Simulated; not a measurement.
# SiC (F-43m): Cl_C, q = +1, part 2 of 2

One charge state (+1) of a substitutional impurity in SiC (F-43m), run in a cell of 54 host atoms with 1 C taken out and 1 Cl put in.

Plane-wave PAW DFT, r2SCAN; relaxation and single points of a defect supercell at fixed charge in a uniform background.

So far: Set-up; Geometry, r2SCAN.

### Step 3. Single point on the relaxed structure

Level of this step: plane-wave PAW DFT, r2SCAN; single point of a charged defect supercell on the structure relaxed with r2SCAN; PAW set soft_1.

This run also reports how far each state near the gap is spread, and the spin density at the nuclei.

qp1_M2.point/input.yaml

```yaml
crystal:
  checkpoint: "../qp1_M2.relax.run"
  host: checkpoint
total_charge: 1
basis:
  ecutwfc: 500
  xc_grid: 2
hamiltonian:
  xc: r2scan
  pseudopotentials: { kind: paw, paw: { folder: soft_1 } }
kpoints:
  mp_grid: { grid: [2, 2, 2], shift: [0.5, 0.5, 0.5] }
magnetization:
  spin_polarized: true
  initial_magnetization: 2
  spin_locking: { lock_magnetization: hard }
scf:
  occupations: { method: fixed }
  max_iter: 100
output:
  forces: true
  eigenvalues: true
  charged_corrections:
    epsilon: 7.06
    static_epsilon: 10.43
    defect_position: [0.416667, 0.416667, 0.416667]
  eigenstates: { localisation: true }
  populations: true
  efg: {}
  band_densities: [{ bands: [v1, v1] }, { bands: [c1, c1] }]
  write_density: true
  write_potential: true
  volumetric_format: npy
checkpoint:
  read: "../qp1_M2.relax.run"
  write: "../qp1_M2.point.run"
  compress: false
  write_wavefunctions: false
  write_every: 100000
```

The run is started by

```
> dft run input.yaml --threads 4 --pin off --max-ram 7536MiB --backend cpu --events-out ev --progress --plain --runs-dir out
```

Numbers of over 12 decimals in the logs are rounded to 6 here.

The program printed:

```text
[...]
crystal.checkpoint: the structure is that of <dir>, a `relax` run, at its step 11: its result, under r2scan at a charge of 1 e; 54 atoms read, 0 with a starting moment; crystal.structure_sha256 for this input is
[...]
Crystal: 54 atoms, lattice volume = 558.142 Å³
Basis set: ecut = 500 eV, 14163 PW (Γ), exchange–correlation on 144×144×144 points (8 copies of the dense FFT grid, shifted against one another)
Bands: 164, of which v1, the nominal top of the filled ones, is band 109 counted from 1 (108 counted from 0)
Symmetry: 1 space group operations
[...]
k-points: 4 of 8 (time reversal used)
[...]
Stability of the state it starts from, as read at its close in the collinear treatment: not read, because the mixer in use, unlike msr1, does not test its closes by its own steps (another_mixer); its run was given moments
Starting moments: Σ|m| = 2 μB on 54 of 54 sites; this step starts from the density that it was given
[...]
SCF iter   1: F=—  HF=-24903.419817 eV  |F-HF|=—  |Δ(HF+E_count)|=         —  Δρ=3.34e-7 (↑3.31e-7 ↓3.34e-7)  dr2=2.50e-9  dr2_τ=8.34e-12  dr2_m=1.60e-12  M=2.000 μB ∫|m|=2.106 μB  β_m=1.20  ethr=3.73e-12  ⟨swp⟩=3.5  Hψ=3069  notcnv=0
[...]
SCF iter   2: F=-24903.419817 eV  HF=-24903.419817 eV  |F-HF|=2.55e-10  |Δ(HF+E_count)|=  2.18e-10  Δρ=2.50e-7 (↑2.49e-7 ↓2.50e-7)  dr2=1.35e-9  dr2_τ=4.74e-12  dr2_m=1.11e-13  M=2.000 μB ∫|m|=2.106 μB  ethr=1.15e-12  ⟨swp⟩=6.1  Hψ=5488  notcnv=0
SCF 1 converged in 2 iterations: F = -24903.419817 eV  dr2 = 1.35e-9
[...]
this state was not tested for a lower state beside it, because the mixer in use, unlike msr1, does not test its closes by its own steps (another_mixer; see scf.mixing.algorithm and scf.lower_state_search)
SCF converged after 2 iterations
Magnetization: 2.0000 μB (110.0000 up, 108.0000 down)
Absolute magnetization: 2.1099 μB (∫|ρ↑−ρ↓|, with the PAW one-centre terms)
[...]
Per-site moments (μB) at R_I (Å): [(0.00274578, 0.776839), (0.010054, 0.773896), (0.00586346, 0.773391), [... 51 left out ...]
Free energy (F): -24903.419817 eV
[...]
Internal energy: -24903.419817 eV  (E = F + TS)
E sigma→0 (E₀):  -24903.419817 eV
Fermi energy:    11.634212 (↑ 11.740144, ↓ 9.374022) eV
[...]
--- Forces (eV/Å), atoms counted from 1 ---
  atom   1  Si     0.00076956     0.00076662     0.00092732
  atom   2  C     -0.00063533    -0.00029703    -0.00098992
  [... 9 atoms left out ...]
  atom  12  C      0.00041246    -0.00093831    -0.00053191
  [... 3 atoms left out ...]
  atom  16  C     -0.00014821    -0.00027078    -0.00038426
  [... 7 atoms left out ...]
  atom  24  C     -0.00050290     0.00001827    -0.00088724
  [... 2 atoms left out ...]
  atom  27  Si     0.00171939     0.00178075     0.00102367
  atom  28  Cl     0.00156943    -0.00062777     0.00088148
  atom  29  Si    -0.00136384    -0.00139364     0.00361118
  [... 3 atoms left out ...]
  atom  33  Si     0.00051025     0.00222710    -0.00093813
  [... 6 atoms left out ...]
  atom  40  C      0.00002750    -0.00099217    -0.00025838
  [... 4 atoms left out ...]
  atom  45  Si     0.00086079     0.00141691     0.00121707
  atom  46  C      0.00195071    -0.00132456    -0.00044475
  [... 8 atoms left out ...]
  max |Σ_I F_I| component: 3.61e-3 eV/Å
--- PAW observables at the nuclei: V_zz in 10²¹ V/m², potentials from the cell's mean, atoms counted from 1 ---
  [... 22 lines on atoms farther from the defect left out ...]
  atom  12  C  V_zz =    +0.524951   η = 0.3896   by run symmetry: allowed
            electrostatic potential = -418.734228 V   contact ρ = 865.612601 e/Å³   contact ρ_s (e/Å³): all electrons +0.183310, valence +0.186842
  [... 6 lines on atoms farther from the defect left out ...]
  atom  16  C  V_zz =    +0.401631   η = 0.8928   by run symmetry: allowed
[...]
atom  24  C  V_zz =    +0.525070   η = 0.3893   by run symmetry: allowed
[...]
atom  27  Si V_zz =    +6.862785   η = 0.0718   by run symmetry: allowed
[...]
atom  28  Cl V_zz =    -6.124179   η = 0.7415   by run symmetry: allowed
[...]
atom  29  Si V_zz =    +7.647308   η = 0.0572   by run symmetry: allowed
[...]
atom  33  Si V_zz =   +11.648200   η = 0.0394   by run symmetry: allowed
[...]
atom  40  C  V_zz =    +0.401505   η = 0.8916   by run symmetry: allowed
[...]
atom  45  Si V_zz =   +11.643894   η = 0.0394   by run symmetry: allowed
[...]
atom  46  C  V_zz =    +0.427589   η = 0.4943   by run symmetry: allowed
[...]
--- Charged-cell corrections in eV (Makov–Payne, q = +1.000 e, ε = 7.060 of the electrons, 10.430 with the ions) ---
[...]
E_corr1          = +0.357746  (monopole, q²α_M/2εL)
  F Makov-Payne    = n/a  (the rows are of the electrons' constant alone; dft place-levels tells what screens the charge)
[...]
--- Band table (eV; the first three rows and the last of 8) ---
[...]
[... further k-points left out ...]
--- Löwdin populations: 54 sites ---
  site symbol       q [e]    m [muB]
     0     Si      2.9370     0.0136
     1      C      4.9669     0.0186
  [... 9 atoms left out ...]
    11      C      4.9693     0.0230
  [... 3 atoms left out ...]
    15      C      4.9663     0.0032
  [... 7 atoms left out ...]
    23      C      4.9693     0.0230
  [... 2 atoms left out ...]
    26     Si      3.0617     0.3222
    27     Cl      6.8933     0.0412
    28     Si      3.0458     0.2901
  [... 3 atoms left out ...]
    32     Si      2.9228     0.0365
  [... 6 atoms left out ...]
    39      C      4.9664     0.0032
  [... 4 atoms left out ...]
    44     Si      2.9228     0.0365
    45      C      4.9730     0.0239
  [... 8 atoms left out ...]
  spilling = 0.011219 (of n_electrons = 218.000000)
--- Band densities, each state counted as filled ---
  window                                       electrons  max residual (eV)  cut levels
  bands: [v1, v1]                    1.000000 + 1.000000             6.1e-6           0
  bands: [c1, c1]                    1.000000 + 1.000000             7.0e-6           0
```

Wall time 21 s (4 threads of Intel Xeon 6975P-C (Granite Rapids), shared host); peak memory 2.8 GiB; 82 s of CPU time.

From eigenstates.tsv, first k-point; energies on the run's zero. The participation number counts the atoms that a state is spread over, of 54; bands count from 0.

```csv
spin,band,energy (eV),occupation,participation,largest share on,share
down,102,8.713,1.00,36.0,C12,0.05
down,103,8.750,1.00,34.5,C54,0.05
down,104,8.873,1.00,39.7,C2,0.04
down,105,8.888,1.00,40.5,C30,0.05
down,106,9.372,1.00,35.5,C18,0.04
down,107,9.374,1.00,35.0,C50,0.05
down,108,11.783,0.00,33.2,Si29,0.08
down,109,12.189,0.00,36.3,Si29,0.08
down,110,12.311,0.00,39.3,Si33,0.06
down,111,12.683,0.00,26.0,Si27,0.12
down,112,13.013,0.00,41.6,Cl28,0.05
up,104,8.846,1.00,39.7,C2,0.04
up,105,8.855,1.00,40.9,C30,0.04
up,106,9.342,1.00,35.2,C52,0.05
up,107,9.346,1.00,35.0,C50,0.05
up,108,10.874,1.00,23.0,Si27,0.12
up,109,11.406,1.00,20.8,Si29,0.13
up,110,12.199,0.00,25.5,Si33,0.10
up,111,12.203,0.00,38.6,Si45,0.06
up,112,12.868,0.00,42.8,Cl28,0.05
up,113,12.970,0.00,39.9,Cl28,0.06
up,114,13.059,0.00,46.6,Si1,0.04
```

Under r2SCAN at the first k-point of a 2×2×2 shifted mesh, the highest filled state is spin up, spread over 21 of 54 atoms, and the lowest empty one, 0.38 eV above it, is spin down, spread over 33 of 54 atoms.

Valence electrons by atom (Löwdin), nearest atoms first, with the excess over far atoms of the same element, which can also hold differences between inequivalent host sites (the log counts sites from 0):

```csv
atom,distance from the centre (Å),electrons,excess
Cl28,0.01,6.893,-
Si45,2.21,2.923,-0.020
Si33,2.21,2.923,-0.020
Si29,2.40,3.046,0.103
Si27,2.44,3.062,0.119
C40,3.09,4.966,-0.002
C16,3.09,4.966,-0.002
C24,3.10,4.969,0.001
```

The largest moments in the atoms' spheres: Si27 0.06, Si29 0.06, Cl28 0.03, C20 0.02, C8 0.02, C26 0.02 μB.

Isotropic hyperfine couplings from the contact spin densities (Fermi contact term with core polarisation, no dipolar part), the largest:

```csv
atom,isotope,distance from the centre (Å),contact spin density (e/Å³),A (MHz)
Si27,29Si,2.44,0.913,-60.1
Cl28,35Cl,0.01,1.58,51.4
Si29,29Si,2.40,0.765,-50.4
C30,13C,3.10,0.293,24.4
C26,13C,3.11,0.287,23.9
C20,13C,5.33,0.253,21.0
C8,13C,5.33,0.252,21.0
C46,13C,3.10,0.213,17.7
C34,13C,3.10,0.213,17.7
C44,13C,3.11,0.212,17.7
```

Spin density in the ac plane at fractional y = 0.417, through the centre, with atoms of C and Cl within 0.45 Å of it.

Ten even steps from '_' (-0.34 × 1e-2 e/Å³) to '@' (3.78 × 1e-2 e/Å³), each cell a mean:
```
--::______..::--------::..__..----....__..........--
--..__________..::--::....____........________..::--
--..__..::::..__..----....______..____________....--
====..__..--::__..==++::..______________________..::
::****..__....____==@@++..________..____....________
__::==--..________::++--..__________......__________
..::....::::......::::____........______..______....
--::..__..--========::____..::--::..____..____....::
--::..____::--++++==--..__..::----::..________..::--
==--..____..::::----::........::::....________....--
----....____........................____________....
..::..________......::::..........______..__________
__::..________..::----++==::........__..::..____....
--==--............----====::........__..==--..__..::
++####==::----::....----............____==++::__..--
======--..::====::..::==--......::..____::--::....--
--..________::====--....::::....::....__..........--
--..____......::====::..........::....__..........--
--::__..::--..__::==--................__......__..::
::::..__..::::____::::..............____......____..
__::--..__....____::::______......______....________
__..==++::______..++**..__........____..==--..__....
::----**++--..__..++@@++..::::::..____..==++::....::
--::..::--==----::--++==....----::..__..::--......--
```
Columns run along a (9.2 Å), rows up along c (9.2 Å). Atoms in or near the plane, at fractional coordinates: C at (0.08, 0.08), C at (0.08, 0.42), C at (0.08, 0.75), C at (0.42, 0.08), Cl at (0.42, 0.42), C at (0.42, 0.75), C at (0.75, 0.08), C at (0.75, 0.42), C at (0.75, 0.75).

Valence density in the ac plane at fractional y = 0.417, through the centre, with atoms of C and Cl within 0.45 Å of it. It is the smooth field of the valence electrons, not physical close to the nuclei.

Values in e/Å³, 13 rows by 16 columns, each cell a mean:
```
0.4 0.4 0.4 0.4 0.3 0.3 0.4 0.4 0.4 0.3 0.3 0.4 0.4 0.4 0.4 0.3
0.7 0.5 0.2 0.1 0.3 0.6 0.6 0.2 0.1 0.2 0.5 0.7 0.3 0.1 0.1 0.4
1.3 1.4 0.7 0.3 0.3 0.9 1.5 1.0 0.3 0.2 0.6 1.4 1.2 0.4 0.2 0.4
1.1 1.6 1.3 0.6 0.4 0.7 1.4 1.5 0.9 0.4 0.5 1.3 1.6 1.1 0.5 0.4
0.4 0.6 0.6 0.4 0.3 0.3 0.5 0.6 0.6 0.4 0.3 0.5 0.6 0.6 0.5 0.3
0.5 0.3 0.1 0.1 0.2 0.4 0.3 0.2 0.1 0.2 0.4 0.5 0.3 0.1 0.2 0.4
1.2 1.1 0.3 0.1 0.3 1.2 1.4 0.8 0.2 0.2 0.6 1.2 0.8 0.2 0.1 0.4
1.3 1.6 1.2 0.3 0.2 1.1 1.2 1.4 0.8 0.2 0.5 1.4 1.6 0.9 0.3 0.4
0.6 0.9 1.0 0.6 0.3 0.4 1.0 1.3 0.9 0.4 0.4 0.7 1.0 0.9 0.5 0.3
0.4 0.3 0.3 0.3 0.3 0.3 0.2 0.2 0.2 0.2 0.3 0.4 0.3 0.2 0.3 0.3
0.9 0.7 0.2 0.1 0.3 0.7 0.7 0.3 0.1 0.2 0.5 0.9 0.6 0.2 0.1 0.4
1.3 1.6 0.9 0.3 0.3 0.9 1.6 1.2 0.4 0.2 0.6 1.5 1.5 0.7 0.2 0.4
0.8 1.3 1.3 0.7 0.3 0.6 1.2 1.4 0.9 0.4 0.4 1.0 1.4 1.1 0.5 0.4
```
Columns run along a (9.2 Å), rows up along c (9.2 Å). Atoms in or near the plane, at fractional coordinates: C at (0.08, 0.08), C at (0.08, 0.42), C at (0.08, 0.75), C at (0.42, 0.08), Cl at (0.42, 0.42), C at (0.42, 0.75), C at (0.75, 0.08), C at (0.75, 0.42), C at (0.75, 0.75).

Electrostatic potential energy in the ac plane at fractional y = 0.417, through the centre, with atoms of C and Cl within 0.45 Å of it. With pseudopotentials it is smooth inside the atoms' cores, unlike the true potential.

Ten even steps from '_' (-44 eV) to '@' (13 eV), each cell a mean:
```
==##%%@@@@@@##====++%%@@@@@@%%**--==**%%@@@@@@%%++--
==**%%@@@@@@%%**++++%%@@@@@@@@%%**==**%%@@@@@@@@##++
##%%%%@@@@@@@@@@%%%%%%@@@@@@@@@@%%####%%@@@@@@@@@@%%
%%##%%@@@@@@@@@@%%####@@@@@@@@@@@@%%##%%@@@@@@@@@@@@
++::--##@@@@%%@@%%++::==%%@@@@@@@@##--::**@@@@@@@@@@
++____--##%%####%%++____==%%@@@@@@##::__..**@@@@@@@@
##--__..**%%****####--__::##%%####%%**..__==%%%%####
**##**++##%%##****%%%%**++##%%++==**####++**%%##++==
==##%%@@@@@@%%%%##%%@@@@@@@@%%**--==**%%@@@@@@%%++--
++##%%@@@@@@@@@@%%%%@@@@@@@@@@%%**++**%%@@@@@@@@##++
##%%@@@@@@@@@@@@%%%%@@@@@@@@@@@@%%####%%@@@@@@@@@@%%
####%%@@@@@@@@@@##++++##@@@@@@@@@@%%##%%@@@@@@@@@@@@
++::--##@@@@@@@@**::::--**@@@@@@@@##--::++@@@@@@@@@@
++____--%%@@@@@@**::....--##@@@@@@%%::__..**@@@@@@@@
##==__..**@@@@@@%%++::..::++%%%%%%%%**..__==%%%%####
**##**++##%%%%%%%%%%++----++%%%%****##**++**%%##++++
==##%%@@%%%%****##%%@@%%##%%%%%%**++++##%%@@@@%%++--
==**%%@@@@%%##****%%@@@@@@@@@@@@##++++**%%@@@@@@##++
##%%%%@@@@@@%%####%%@@@@@@@@@@@@@@%%####%%@@@@@@@@%%
%%##%%@@@@@@@@@@%%%%%%@@@@@@@@@@@@%%####%%@@@@@@@@@@
**::--##@@@@@@@@%%++--++%%@@@@@@@@##----**@@@@@@@@@@
**____::%%@@@@@@%%==____==%%@@@@@@##::____**@@@@@@@@
%%==__..**%%####%%##::__::##%%####%%++..__==%%%%####
**##**++##%%**==++####++++##%%++==**####++**%%##++==
```
Columns run along a (9.2 Å; values clipped at the 3rd and 97th percentile), rows up along c (9.2 Å). Atoms in or near the plane, at fractional coordinates: C at (0.08, 0.08), C at (0.08, 0.42), C at (0.08, 0.75), C at (0.42, 0.08), Cl at (0.42, 0.42), C at (0.42, 0.75), C at (0.75, 0.08), C at (0.75, 0.42), C at (0.75, 0.75).

From the caveats of place-levels on the r2SCAN run of this state at a 2×2×2 shifted mesh, each cut to its opening words:

- charge +1 (2 μB): it parts from the run at its places by a charge that spreads by about 2.4 Å along one vector (1.3 Å or more is wide), by its potential at epsilon 7.06, taken [...]
- charge +1 (2 μB): its alignment with the host at atomic sites is doubtful: the mean over the far sites moves by -0.1265 eV from their farther parts to their nearer, more than [...]
- charge +1 (2 μB): its moments are held at its close (magnetization.spin_locking), by a field of 0.106 eV a Bohr magneton, and its energy and levels are of the state that this [...]
- charge +1 (2 μB): flagged: stability check not made

### Step 4. Results

| Quantity | Value |
| --- | --- |
| charge | +1 |
| total moment | 2.00 μB, locked in the input |
| energy over the lowest state of this charge, uncorrected | 0.48 eV |
| energy gained in the first finished relaxation of this state as set up | 8.47 eV, from the randomly displaced start |
| largest displacement from the ideal sites | 0.55 Å |
| neighbours of Cl28 | Si 2.22, Si 2.22, Si 2.40, Si 2.43, C 3.09, C 3.09, C 3.09, C 3.09, C 3.10, C 3.10, C 3.11, C 3.11, C 3.11, C 3.11 Å |
| correction by place-levels, image charge and alignment (r2SCAN) | 0.46 eV |
| move of Cl28 off its site | 0.02 Å |
| highest filled state at the first k-point | spin up, spread over 21 of 54 atoms |
| lowest empty state at the first k-point | 0.38 eV above it, spin down, spread over 33 of 54 atoms |
| largest contact hyperfine coupling | -60 MHz (29Si, Si27) |

In words: At charge +1 the cell relaxes by 8.47 eV from its start (a figure that depends in part on that start) in its first finished relaxation; after the last one (r2SCAN) atoms stand up to 0.55 Å from the ideal sites; at the first k-point the highest filled state is spread over 21 of 54 atoms and the lowest empty one lies 0.38 eV above it. place-levels (r2SCAN) holds charge +1 at 0 μB (lowest) and 2 μB (0.48 eV over the lowest), and puts (+2/+1) at 1.24 eV and (+1/0) at 2.01 eV (with band filling) (no change of the lowest state) above the valence top, with a gap of 1.71 eV. Another run of this charge, with another spin or start, lies 0.48 eV lower under r2SCAN at a 2×2×2 shifted mesh, so this is not the ground state. The energy fell by 8.468 eV from the randomly displaced start; against the sites as typed, Si27 ends farthest off, by 0.55 Å, once the mean shift is taken out. Keep in mind: r2SCAN makes the gap too small and tends to spread out bound carriers.

[Logs are printed without paths, hosts, clocks, repeated set-up lines and the standing remarks that a program may print on its own settings, such as how far it seeks lower states.]

[Hosts, paths, dates, database ids (printed as entryN), source tags and the programs' standing remarks are cut or masked in the printed files.]

[A defect's name tells the site on which it was built; relaxed atoms can leave that site.]

[For some hosts the program warned that the k-mesh of the response run may be too coarse for force constants and the static dielectric constant; such warnings are not shown here.]
